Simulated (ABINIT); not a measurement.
# Excitons of Mg2Ge (Fm-3m): kernels and approximations, part 3 of 3

Wanted: excitons and ε₂ of Mg2Ge (Fm-3m), with cost.

ABINIT 10.8.3; PBE and many-body steps on it, plane waves. Known limits of the many-body steps: not at the basis limit; mesh may overstate the screening; no spin-orbit coupling; coarse k mesh; bindings not settled in the k mesh.

So far. Step 12 (Empty states on the mesh, 6×6×6 mesh, 36 bands): On this mesh the gap is 0.211 eV.

The database entry behind the starting cell differs from later determinations by our own check (0.1 to 0.3 % short, probably kX units), so it need not match the best structure at ambient conditions.

## Step 13: Denser, shifted k mesh (6×6×6)

This step: Bethe-Salpeter equation on PBE with a scissors shift, plane waves, norm-conserving pseudopotentials.

File run.abi:

```
acell 3*1.0 Angstrom
rprim 
  -0.000000000000 3.189000000000 3.189000000000
  3.189000000000 -0.000000000000 3.189000000000
  3.189000000000 3.189000000000 -0.000000000000
ntypat 2
znucl 12 32
natom 3
typat 1 1 2
xred 
  0.250000000000 0.250000000000 0.250000000000
  0.750000000000 0.750000000000 0.750000000000
  0.000000000000 0.000000000000 0.000000000000
pp_dirpath "pseudos"
pseudos "Mg.upf, Ge.upf"
ecut 56
ngkpt 6 6 6
nshiftk 1
shiftk 0.11 0.21 0.31
kptopt 3
chksymbreak 0
istwfk *1
occopt 1
irdwfk 1
optdriver 99
bs_calctype 1
mbpt_sciss 0.269 eV
bs_loband 19
nband 26
bs_exchange_term 1
bs_coulomb_term 21
bs_coupling 0
bs_algorithm 2
bs_freq_mesh 0 8 0.05 eV
zcut 0.15 eV
ecuteps 3
ecutwfn 28
inclvkb 2
mdf_epsinf 18.72
irdden 1
bs_haydock_niter 300
bs_haydock_tol -0.02 0
indata_prefix "in"
outdata_prefix "out"
tmpdata_prefix "tmp"
```

On the command line:

```
OMP_NUM_THREADS=1 mpirun -n 4 abinit run.abi > log
```

Numbers of over 12 decimals in the logs are rounded to 6 here.

Output:

```text
.Version 10.8.3 of ABINIT. v10.8.2 released Aug 2026.

 Symmetries : space group Fm -3 m (#225); Bravais cF (face-center cubic)
[... echo of the input left out ...]
== DATASET  1 ==================================================================
-   mpi_nproc: 4, omp_nthreads: 1 (-1 if OMP is not activated)

--- !DatasetInfo
iteration_state: {dtset: 1, }
dimensions: {natom: 3, nkpt: 216, mband: 26, nsppol: 1, nspinor: 1, nspden: 1, mpw: 3121, }
cutoff_energies: {ecut:  28.0, pawecutdg:  -1.0, }
[...]
0.0500  20.3491   0.0503  18.4952   0.0354  19.2828   0.0431
   0.1000  20.3737   0.1009  18.5127   0.0710  19.3040   0.0864
[...]
0.4000  20.8843   0.4342  18.8713   0.2996  19.7410   0.3683
   0.4500  21.0356   0.4992  18.9763   0.3423  19.8697   0.4220

== END DATASET(S) ==============================================================
================================================================================

 -outvars: echo values of variables after computation  --------
           etotal      0.0000000000E+00
            nband          26
             nkpt         216
          spgroup         225
 [... the other variables as echoed above ...]

 Calculation completed.
```

Elapsed: 3.1 min, on 4 MPI ranks of AMD EPYC 9R45, shared host; peak memory 7.6 GiB.

This step gave:

| Quantity | Value |
| --- | --- |
| direct gap of the transition levels | 1.569 eV |
| transitions in the window | 3240 |
| Coulomb term of one mesh cell | 0.09064 eV |

## Step 14: Two recursion steps

run.abi, as its differences from that of step 13:

```diff
@@ -16,6 +16,6 @@
 ecut 56
-ngkpt 6 6 6
+ngkpt 4 4 4
 nshiftk 1
-shiftk 0.11 0.21 0.31
-kptopt 3
+shiftk 0 0 0
+kptopt 1
 chksymbreak 0
@@ -28,16 +28,14 @@
 bs_loband 19
-nband 26
+nband 23
 bs_exchange_term 1
-bs_coulomb_term 21
+bs_coulomb_term 11
 bs_coupling 0
 bs_algorithm 2
-bs_freq_mesh 0 8 0.05 eV
+bs_freq_mesh 0 4 0.05 eV
 zcut 0.15 eV
-ecuteps 3
+ecuteps 4
 ecutwfn 28
 inclvkb 2
-mdf_epsinf 18.72
-irdden 1
-bs_haydock_niter 300
-bs_haydock_tol -0.02 0
+irdscr 1
+bs_haydock_niter 2
 indata_prefix "in"
```

Output:

```text
.Version 10.8.3 of ABINIT. v10.8.2 released Aug 2026.

 Symmetries : space group Fm -3 m (#225); Bravais cF (face-center cubic)
[... echo of the input left out ...]
== DATASET  1 ==================================================================
-   mpi_nproc: 4, omp_nthreads: 1 (-1 if OMP is not activated)

--- !DatasetInfo
iteration_state: {dtset: 1, }
dimensions: {natom: 3, nkpt: 8, mband: 23, nsppol: 1, nspinor: 1, nspden: 1, mpw: 3138, }
cutoff_energies: {ecut:  28.0, pawecutdg:  -1.0, }
electrons: {nelect:   4.20000000E+01, charge:   0.00000000E+00, occopt:   1.00000000E+00, tsmear:   1.00000000E-02, }

 Exciton: Calculation of dielectric properties by solving the Bethe-Salpeter equation
 in frequency domain and reciprocal space on a transitions basis set.
 Based on a program developed by L. Reining, V. Olevano, F. Sottile,
 S. Albrecht, and G. Onida. Incorporated in ABINIT by M. Giantomassi.

.Using double precision arithmetic ; gwpc =  8

[... cell and pseudopotentials left out ...]
--------------------------------------------------------------------------------

 ==== K-mesh for the wavefunctions ====
 Number of points in the irreducible wedge :     8
[... list of points left out ...]
 Together with 48 symmetry operations and time-reversal symmetry
 yields    64 points in the full Brillouin Zone.

 ==== Q-mesh for the screening function ====
 Number of points in the irreducible wedge :     8
[... list of points left out ...]
 Together with 48 symmetry operations and time-reversal symmetry
 yields    64 points in the full Brillouin Zone.

 vcoul_init : cutoff-mode = AUXILIARY_FUNCTION
 q-points for optical limit:   1
     1)      0.000010    0.000020    0.000030
 setmesh: FFT mesh size selected  =    27x   27x   27
[...]
q = (  1.107498  0.000000  0.000000) [r.l.u.]
 q = (  0.000000  1.107498  0.000000) [r.l.u.]
 q = (  0.000000  0.000000  1.107498) [r.l.u.]
 q = (  0.000000  0.959121  0.959121) [r.l.u.]
 q = (  0.959121  0.000000  0.959121) [r.l.u.]
 q = (  0.959121  0.959121  0.000000) [r.l.u.]
 Number of electrons calculated from density =   41.8684; Expected =   42.0000
 average of density, n =  0.095652
 r_s =    1.3565
 omega_plasma =   29.8335 [eV]

. Writing resonant excitonic Hamiltonian on file out_BSR; file size=   0.00 [Gb].
 Writing KS-RPA macroscopic dielectric function without local fields to file: out_RPA_NLF_MDF
 Writing GW-RPA macroscopic dielectric function without local fields to file: out_GW_NLF_MDF
 WARNING: Haydock algorithm did not converge within   2.00E-02 after 2 iterations.
 WARNING: Haydock algorithm did not converge within   2.00E-02 after 2 iterations.
 WARNING: Haydock algorithm did not converge within   2.00E-02 after 2 iterations.
 WARNING: Haydock algorithm did not converge within   2.00E-02 after 2 iterations.
 WARNING: Haydock algorithm did not converge within   2.00E-02 after 2 iterations.
 WARNING: Haydock algorithm did not converge within   2.00E-02 after 2 iterations.
 Writing EXC Macroscopic dielectric function to file: out_EXC_MDF

 Macroscopic dielectric function:
 omega [eV] <KS_RPA_nlf>  <GW_RPA_nlf>  <BSE>
   0.0000  39.8789   0.0000  34.9570   0.0000  18.0719   0.0000
   0.0500  39.9117   0.2077  34.9771   0.1242  18.1563  -2.9452
   0.1000  40.0104   0.4190  35.0373   0.2498  18.6328  -6.3064
[...]
0.4000  42.1523   2.0156  36.3078   1.1159  36.4772  -9.0902
   0.4500  42.8235   2.4035  36.6923   1.2982  36.8567  -7.9189

== END DATASET(S) ==============================================================
================================================================================

 -outvars: echo values of variables after computation  --------
           etotal      0.0000000000E+00
            nband          23
             nkpt           8
          spgroup         225
 [... the other variables as echoed above ...]

 Calculation completed.
```

Run time: 4.9 s. Hardware: 4 MPI ranks; peak memory 0.59 GiB.

The run ended normally, though the input holds a fault or crude settings.

The fault put into this input: two recursion steps.

## Step 15: The runs together

Times are wall times on 4 MPI ranks of AMD EPYC 9R45, shared host, good to a factor of about two.

| run | mesh | transitions | broadening (eV) | direct gap (eV) | lowest state (eV) | binding (eV) | mesh cell's term (eV) | tallest peak (eV) | height | time |
| --- | --- | --- | --- | --- | --- | --- | --- | --- | --- | --- |
| excitons | 4×4×4 | 960 | 0.15 | 1.314 | 1.255 | 0.060 | 0.068 | 1.95 | 98.4 | 21 s |
| triplet (no exchange term) | 4×4×4 | 768 | 0.15 | 1.314 | 1.234 | 0.081 | 0.068 | - | - | 14 s |
| beyond Tamm-Dancoff | 4×4×4 | 768 | 0.15 | 1.314 | 1.250 | 0.064 | 0.068 | 1.95 | 94.5 | 31 s |
| model screening | 4×4×4 | 960 | 0.15 | 1.314 | - | - | 0.136 | 1.95 | 91.3 | 19 s |
| denser, shifted k mesh (6×6×6) | 6×6×6 | 3240 | 0.15 | 1.569 | - | - | 0.091 | 2.80 | 49.8 | 3.1 min |
| denser, shifted k mesh (6×6×6) | 6×6×6 | 3240 | 0.15 | 1.569 | - | - | 0.091 | 2.80 | 49.8 | 3.1 min |

## Step 16: Outcome

```yaml
excitons: lowest state 1.255 eV (not settled in the k mesh)
triplet_no_exchange_term: lowest state 1.234 eV (not settled in the k mesh)
beyond_tamm_dancoff: lowest state 1.250 eV (not settled in the k mesh)
model_screening: tallest peak 1.9 eV
denser_shifted_k_mesh_6x6x6: tallest peak 2.8 eV
denser_shifted_k_mesh_6x6x6: tallest peak 2.8 eV
```

**Reading.** On the 4×4×4 mesh the lowest exciton lies at 1.255 eV, 0.060 eV below the direct gap; one cell of the mesh carries a screened Coulomb term of 0.07 eV, so this binding is not shown settled. The rigid shift leaves the direct gap −0.29 eV from the G0W0 value, so all exciton energies with it are off by about as much; bindings are little touched. Triplet (no exchange term), against «excitons (4×4×4)»: the lowest state moves by −0.021 eV (keys changed: nband, bs_exchange_term and bs_freq_mesh). Triplets are dark. Beyond Tamm-Dancoff, against «excitons (4×4×4)»: the lowest state stays within 0.01 eV (keys changed: nband, bs_coupling and bs_freq_mesh). Model screening, against «excitons (4×4×4)»: the tallest peak stays (keys changed: bs_coulomb_term, bs_algorithm, irdscr, mdf_epsinf, irdden, bs_haydock_niter and bs_haydock_tol). Denser, shifted k mesh (6×6×6), against «model screening (4×4×4)»: the tallest peak goes from 1.95 eV to 2.80 eV (keys changed: ngkpt, shiftk, kptopt, bs_freq_mesh and ecuteps). Denser, shifted k mesh (6×6×6), against «denser, shifted k mesh (6×6×6)»: the tallest peak stays. For «beyond Tamm-Dancoff» the program prints the energy to 0.01 eV alone, so further digits and smaller shifts mean nothing. A rigid shift treats all transitions alike. In the G0W0 table the openings from the upper filled bands to the empty bands at the same k run from +0.38 to +0.55 eV (median +0.49), where the shift is +0.27 eV, so peaks stand off by such differences. Lines within a few meV of each other can be one level split by numerical noise, or distinct levels. Screening is static and electronic alone, and only transitions inside the band window count. The many-body steps are scalar-relativistic: spin-orbit coupling is not in them.

[Paths, hosts, dates, memory and timing lines, banners, echoed tables and standing remarks are left out of the program output.]

[Logs are printed without paths, hosts, clocks, repeated set-up lines and the standing remarks that a program may print on its own settings, such as how far it seeks lower states.]

[Runs of the session that timed out or met a known fault of the program may be left out.]

[Hosts, paths, dates, database ids (printed as entryN), source tags and the programs' standing remarks are cut or masked in the printed files.]

[G0W0 gaps are taken among the corrected bands and points alone; a level outside them can change the order at an edge.]

[Where the unnamed code stands beside ABINIT at settings called matched, ABINIT's density can come from a denser mesh and the files from another edition; pairs whose starting gaps differed by over 0.03 eV were left out, so agreement reads better than it is.]
